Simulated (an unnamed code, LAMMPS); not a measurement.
# Liquid aqueous KCl at 333 K (171 atoms) in motion

Wanted: a short trajectory of liquid aqueous KCl at 333 K (171 atoms) with its pair distributions.

Program: the unnamed code. Level of theory: Kohn-Sham DFT, PBE, PAW (set soft_2), plane waves. Results are calculated unless marked as measured.

## Step 1: The starting structure

The cell holds 171 atoms: 53 O, 106 H, 6 K and 6 Cl. Cell: a = 12.480 Å, b = 12.480 Å, c = 12.480 Å, α = 90.0°, β = 90.0°, γ = 90.0°. 53 H2O, 6 K+, 6 Cl- placed at random, at 1.2 g/cm³; overlaps pushed apart, then 10 ps at 433 K with Joung-Cheatham ions (J. Phys. Chem. B 112, 9020 (2008)); SPC/E water (Berendsen, Grigera and Straatsma, J. Phys. Chem. 91, 6269 (1987)). Snapshot after 20 ps at 333 K and fixed volume.

Before any run, some limits are plain. The network of contacts between molecules at the start is that of the classical potential that made the cell, and needn't be the one that DFT or experiment would give. The functional has no dispersion term, which matters for the binding between molecules or layers. The density was typed from a rule of thumb and may lie off the real one at this temperature. The Brillouin zone is sampled at Γ only, in a cell whose shortest periodic width is 12 Å.

## Step 2: The classical run that made the cell

A classical potential makes the cell.

This step: classical MD, Joung-Cheatham ions (J. Phys. Chem. B 112, 9020 (2008)); SPC/E water (Berendsen, Grigera and Straatsma, J. Phys. Chem. 91, 6269 (1987)) (LAMMPS 22 Jul 2025 - Update 4).

in.lmp

```
# liquid aqueous KCl
units real
atom_style full
boundary p p p
bond_style harmonic
angle_style harmonic
dihedral_style opls
improper_style harmonic
special_bonds lj 0 0 0.5 coul 0 0 0.75
read_data data.lmp
neigh_modify delay 0 every 1 check yes one 4000
comm_modify cutoff 12.0
timestep 0.5
thermo_style custom step time temp pe press density
thermo_modify norm yes
# push overlapping molecules apart
pair_style soft 2.6
pair_coeff * * 0.0
variable a equal ramp(1,60)
fix ad all adapt 1 pair soft a * * v_a
velocity all create 433 734630 mom yes dist gaussian
fix lim all nve/limit 0.03
fix lan all langevin 433 433 50 734631 zero yes
thermo 1000
run 3000 post no
unfix ad
pair_style lj/cut/coul/long 9.0
pair_modify mix arithmetic tail yes
pair_coeff 1 1 0.1553 3.1660   # O
pair_coeff 2 2 0.0000 1.0000   # H
pair_coeff 3 3 0.4297 2.8384   # K
pair_coeff 4 4 0.0128 4.8305   # Cl
kspace_style pppm 1.0e-4
thermo 100
# [... 17 lines left out ...]
compute msd all msd com yes
thermo 5000
fix md all nvt temp 333 333 100
run 20000 post no
print "== T333: mean square displacement over the hold $(c_msd[4]:%.2f) A^2"
unfix md
uncompute msd
write_dump all custom T333.dump id type xs ys zs modify sort id
```

Launch:

```console
$ lmp -in in.lmp -log none -nocite
```

Numbers of over 12 decimals in the logs are rounded to 6 here.

Output:

```text
LAMMPS (22 Jul 2025 - Update 4)
Reading data file ...
  orthogonal box = (0 0 0) to (12.48006 12.48006 12.48006)
  171 atoms
  orthogonal box = (0 0 0) to (12.48006 12.48006 12.48006)
  106 bonds
  53 angles
   Step          Time           Temp          PotEng         Press         Density
         0   0              433            0.12690072     7613.5754      1.1977697
      1000   500            466.95425      0.83311533     27965.544      1.1977697
      2000   1000           430.20277      0.61382179     30819.531      1.1977697
      3000   1500           424.15114      0.67463333     28281.009      1.1977697
Loop on 1 MPI rank(s) for 3000 steps with 171 atoms
PPPM initialization ...
  G vector (1/distance) = 0.30333284
  grid = 8 8 8
  estimated relative force accuracy = 6.5527761e-05
   Step          Time           Temp          PotEng         Press         Density
      3000   1500           424.15114      0.5818369      102037.77      1.1977697
      3100   1550           424.15114     -9.5956015     -2997.8041      1.1977697
      3200   1600           424.15114     -10.017009      715.40674      1.1977697
      3296   1648           424.15114     -10.085759      144.82704      1.1977697
Loop on 1 MPI rank(s) for 296 steps with 171 atoms
Minimization stats:
  Stopping criterion = energy tolerance
  Energy initial, next-to-last, final =
       0.5818369029022  -10.0856939956491  -10.0857590303457
  Force two-norm initial, final = 1422.2899 5.4878556
  Iterations, force evaluations = 296 573
   Step          Time           Temp          PotEng         Press         Density
         0   0              433           -10.085759      250.27869      1.1977697
      1000   500            406.33235     -8.6814589     -5262.709       1.1977697
      2000   1000           423.0147      -8.6843593      4995.7727      1.1977697
Loop on 1 MPI rank(s) for 2000 steps with 171 atoms
   Step          Time           Temp          PotEng         Press         Density
      2000   1000           614.63674     -9.1040911      19348.254      1.1977697
[... 5 lines left out ...]
Loop on 1 MPI rank(s) for 10000 steps with 171 atoms
   Step          Time           Temp          PotEng         Press         Density
[... 4 lines left out ...]
Loop on 1 MPI rank(s) for 5000 steps with 171 atoms
   Step          Time           Temp          PotEng         Press         Density
[... 2 lines left out ...]
     25000   24000          324.89747     -9.2580215     -586.31946      1.1977697
     30000   29000          303.08674     -9.1773952      1085.0907      1.1977697
     35000   34000          336.64644     -9.2490478     -2366.0142      1.1977697
     37000   36000          393.47117     -9.0746734     -2180.664       1.1977697
Loop on 1 MPI rank(s) for 20000 steps with 171 atoms
== T333: mean square displacement over the hold 29.11 A^2
```

The input also reads data.lmp (atoms, bonds and types; not printed here).

## Step 3: Single point at the start

The forces at the start show how far the geometry lies from a minimum of this functional.

input.yaml

```yaml
crystal:
  lattice:
    - [12.48006, 0.0, 0.0]
    - [0.0, 12.48006, 0.0]
    - [0.0, 0.0, 12.48006]
  atoms:
    - { symbol: O, position: [0.20382, 0.26188, 0.67494] }
    - { symbol: H, position: [0.17526, 0.21121, 0.73005] }
    - { symbol: H, position: [0.1474, 0.31563, 0.65628] }
    - { symbol: O, position: [0.6636, 0.21156, 0.00194] }
    - { symbol: H, position: [0.63163, 0.1704, 0.94108] }
    - { symbol: H, position: [0.73765, 0.1846, 0.01644] }
    - { symbol: O, position: [0.67985, 0.42995, 0.95551] }
    - { symbol: H, position: [0.68284, 0.35045, 0.96505] }
    - { symbol: H, position: [0.60551, 0.45586, 0.97042] }
    - { symbol: O, position: [0.70608, 0.63701, 0.65218] }
    - { symbol: H, position: [0.73976, 0.69489, 0.6082] }
    - { symbol: H, position: [0.6599, 0.66992, 0.70879] }
    - { symbol: O, position: [0.92423, 0.20407, 0.77394] }
    - { symbol: H, position: [0.89294, 0.13062, 0.78074] }
    - { symbol: H, position: [0.98967, 0.20958, 0.81985] }
    - { symbol: O, position: [0.97068, 0.85747, 0.6347] }
    - { symbol: H, position: [0.96947, 0.93171, 0.60458] }
    - { symbol: H, position: [0.90688, 0.81686, 0.60822] }
    - { symbol: O, position: [0.37045, 0.72917, 0.13934] }
    - { symbol: H, position: [0.36966, 0.80429, 0.11145] }
    - { symbol: H, position: [0.31582, 0.68556, 0.10017] }
    - { symbol: O, position: [0.13962, 0.9171, 0.45459] }
    - { symbol: H, position: [0.12686, 0.83849, 0.46341] }
    - { symbol: H, position: [0.06932, 0.95546, 0.4521] }
    - { symbol: O, position: [0.55681, 0.01456, 0.24738] }
    - { symbol: H, position: [0.60399, 0.94985, 0.24462] }
    - { symbol: H, position: [0.50089, 0.00929, 0.19022] }
    - { symbol: O, position: [0.8051, 0.48458, 0.77997] }
    - { symbol: H, position: [0.76213, 0.53007, 0.72992] }
    - { symbol: H, position: [0.75614, 0.44925, 0.83265] }
    - { symbol: O, position: [0.63252, 0.25842, 0.7399] }
    - { symbol: H, position: [0.62192, 0.18354, 0.76639] }
    [... 133 atom lines left out ...]
    - { symbol: Cl, position: [0.61104, 0.01696, 0.71324] }
    - { symbol: Cl, position: [0.05742, 0.75785, 0.20518] }
    - { symbol: Cl, position: [0.28484, 0.37958, 0.15891] }
    - { symbol: Cl, position: [0.03511, 0.36675, 0.53768] }
    - { symbol: Cl, position: [0.38638, 0.95435, 0.0787] }
    - { symbol: Cl, position: [0.78195, 0.77173, 0.44115] }
kpoints:
  mp_grid: { grid: [1, 1, 1] }
hamiltonian:
  xc: pbe
scf:
  occupations: { method: fixed }
output:
  forces: true
```

Launch:

```console
$ dft run input.yaml --threads 4 --pin off --max-ram 8192MiB --backend cpu --events-out ev --progress --plain --runs-dir out
```

Output:

```text
Engine: dft, aarch64-unknown-linux-gnu
Pseudopotentials: kind: paw
Pseudopotential: O, paw, valence charge 6, recommended cutoff 420 eV (normal), O.paw
Pseudopotential: H, paw, valence charge 1, recommended cutoff 420 eV (normal), H.paw
Pseudopotential: K, paw, valence charge 9, recommended cutoff 420 eV (normal), K.paw
Pseudopotential: Cl, paw, valence charge 7, recommended cutoff 420 eV (normal), Cl.paw
[... 5 lines on functional and potentials left out ...]
Crystal: 171 atoms, lattice volume = 1943.793 Å³
Basis set: ecut = 420 eV, 37993 PW (Γ), exchange–correlation on 180×180×180 points (8 copies of the dense FFT grid, shifted against one another)
Bands: 431, of which v1, the nominal top of the filled ones, is band 260 counted from 1 (259 counted from 0)
Symmetry: 1 space group operations
Space group: P1 (ITA 1), of the structure as read, at distance tolerance 1.2e-4 Å
k-points: 1
[... 9 lines on functional and potentials left out ...]
Initial density: superposition of atomic densities (neutral atoms: chi_scale 0, normalization atom), corrected by the library's trained network
Initial wavefunctions: pseudopotential atomic-orbital guess
Functional: x = pbe(κ = 0.804, μ = 0.219515), c = pbe(β = 0.066725)
SCF iter   1: F=—  HF=-47501.722527 eV  |F-HF|=—  |Δ(HF+E_count)|=         —  Δρ=2.75e-3  dr2=2.29e-1  ethr=1.77e-3  ⟨swp⟩=5.0  Hψ=1365  notcnv=0  defer=168
preconditioner: auto → Resta (q_TF=auto, 2.190 Å⁻¹)  ε∞=2.2  [insulator: Δε(μ)=3.931 eV  Ē_g=17.118 eV  n_scr=340 (ndim 8)  ℏωp=19.0 eV  f_vac=0.232  ε∞_Penn≈2.2]
SCF iter   2: F=—  HF=-47501.622958 eV  |F-HF|=—  |Δ(HF+E_count)|=   9.96e-2  Δρ=1.40e-3  dr2=4.76e-2  ethr=4.41e-5  ⟨swp⟩=2.0  Hψ=613  notcnv=0  defer=169
SCF iter   3: F=—  HF=-47501.590664 eV  |F-HF|=—  |Δ(HF+E_count)|=   3.23e-2  Δρ=5.83e-4  dr2=1.20e-2  ethr=9.15e-6  ⟨swp⟩=3.0  Hψ=524  notcnv=0  defer=77
automatic band count: iteration 3 solves 339 bands in place of 431: the levels show a gap, and the empty bands left out lie too high to hold charge; the band table lists the bands solved (type scf.n_extra_bands for more)
SCF iter   4: F=—  HF=-47501.586340 eV  |F-HF|=—  |Δ(HF+E_count)|=   4.32e-3  Δρ=2.00e-4  dr2=8.93e-4  ethr=2.31e-6  ⟨swp⟩=3.0  Hψ=520  notcnv=0  defer=77
SCF iter   5: F=—  HF=-47501.586349 eV  |F-HF|=—  |Δ(HF+E_count)|=   8.70e-6  Δρ=8.64e-5  dr2=1.25e-4  ethr=1.72e-7  ⟨swp⟩=2.0  Hψ=519  notcnv=0  defer=77
SCF iter   6: F=—  HF=-47501.586346 eV  |F-HF|=—  |Δ(HF+E_count)|=   3.27e-6  Δρ=3.94e-5  dr2=2.27e-5  ethr=2.40e-8  ⟨swp⟩=3.0  Hψ=522  notcnv=0  defer=77
SCF iter   7: F=—  HF=-47501.589740 eV  |F-HF|=—  |Δ(HF+E_count)|=   3.39e-3  Δρ=7.74e-6  dr2=1.16e-6  ethr=4.36e-9  ⟨swp⟩=2.0  Hψ=599  notcnv=0  defer=72
SCF iter   8: F=—  HF=-47501.589741 eV  |F-HF|=—  |Δ(HF+E_count)|=   1.11e-6  Δρ=3.42e-6  dr2=1.98e-7  ethr=2.23e-10  ⟨swp⟩=2.0  Hψ=517  notcnv=0  defer=72
SCF iter   9: F=-47501.589741 eV  HF=-47501.589741 eV  |F-HF|=1.01e-8  |Δ(HF+E_count)|=   3.66e-8  Δρ=1.43e-6  dr2=3.13e-8  ethr=1.92e-11  ⟨swp⟩=5.0  Hψ=1043  notcnv=0
SCF 1 converged in 9 iterations: F = -47501.589741 eV  dr2 = 3.13e-8
  greatest PAW one-centre occupation: 0.988 electrons in one spin orbital (limit 2), on the K atom at site 161 (counted from 0), in its partial waves of l = 0
SCF converged after 9 iterations
Free energy (F): -47501.589741 eV
Harris-Foulkes:  -47501.589741 eV  (|F-HF|=1.01e-8)
Internal energy: -47501.589741 eV  (E = F + TS)
E sigma→0 (E₀):  -47501.589741 eV
Fermi energy:    -1.303638 eV
--- Per-component energies (eV) ---
  E_band       = -4822.583337
  E_kinetic    = 13183.921415
  E_local      = -38710.781024  (includes V_loc(G=0)·N_el)
  E_nonlocal   = 2971.141650
  E_hartree    = 13874.300004
  E_xc         = -6265.661258
  E_vxc        = -7870.387586  (∫ρ·V_xc dr)
  E_paw        = -17105.527251  (= ΣΔE_a)
  E_vpaw       = -2145.074341  (= ΣTr[D̂ρ^β])
  E_aug_tail   = 0.009121  (compensation charges beyond the density's cutoff)
  E_ewald      = -15448.992398
  E_smearing   = -0.000000  (= −TS)
  E_closure    = -0.000000  (closes the sum)
  Σ components = -47501.589741   (vs F -47501.589741, Δ=0.00e0)
--- Forces (eV/Å), atoms counted from 1 ---
  atom   1  O      0.02340414    -0.24019016     0.38328838
  atom   2  H     -0.20601329     0.66723114    -0.73322188
  atom   3  H      0.21250472    -0.61637729     0.02509816
  atom   4  O      0.19093990    -0.49497341    -0.67106068
  atom   5  H      0.93056072     0.55404413     1.00954734
  atom   6  H     -0.77102430     0.09848712    -0.24340578
  atom   7  O     -0.15835351     0.55514144     0.37968039
  atom   8  H     -0.56569595     0.18773966     0.14780798
  atom   9  H      0.43949796    -0.96944415    -0.54224068
  atom  10  O     -0.56212034     0.56197416     0.36300359
  atom  11  H     -0.53210159    -0.62573488     0.64484091
  atom  12  H      0.70958911    -0.20029206    -0.97886093
  atom  13  O      0.31059237    -0.36475537     0.21499609
  atom  14  H      0.63211961     0.39299235     0.28742019
[...]
atom 170  Cl    -0.27130110     0.55434744    -0.41677760
  atom 171  Cl     0.22354564     0.39795066     0.32178727
  max |Σ_I F_I| component: 2.89e-5 eV/Å
```

Elapsed: 14 s, on 4 threads of Arm Neoverse V2, shared host; peak memory 2.4 GiB.

Reading the cycles: dr2 is the Hartree energy of the density residual (eV), the measure of convergence; HF is the Harris–Foulkes estimate of the energy, which meets the free energy F at convergence.

Read from the output:

```yaml
free_energy: -47501.5897 eV
free_energy_per_atom: -277.7871 eV/atom
scf_cycles: 9
r_m_s_force_component: 0.5375 eV/Å
longest_force: 1.481 eV/Å
fermi_energy: -1.304 eV
```

The r.m.s. force component of 0.54 eV/Å sets the starting point.

Length of the force by element:

```
element  coordination  atoms  mean length of the force (eV/Å)  spread  least   most
     Cl           all      6                            0.549   0.184  0.306  0.812
      H           all    106                             1.03   0.241  0.485   1.48
      K           all      6                            0.488   0.281  0.161  0.904
      O           all     53                            0.665   0.232  0.283   1.25
```

[end of part 1 of 3]

[Logs are printed without paths, hosts, clocks, repeated set-up lines and the standing remarks that a program may print on its own settings, such as how far it seeks lower states.]

[Hosts, paths, dates, database ids (printed as entryN), source tags and the programs' standing remarks are cut or masked in the printed files.]
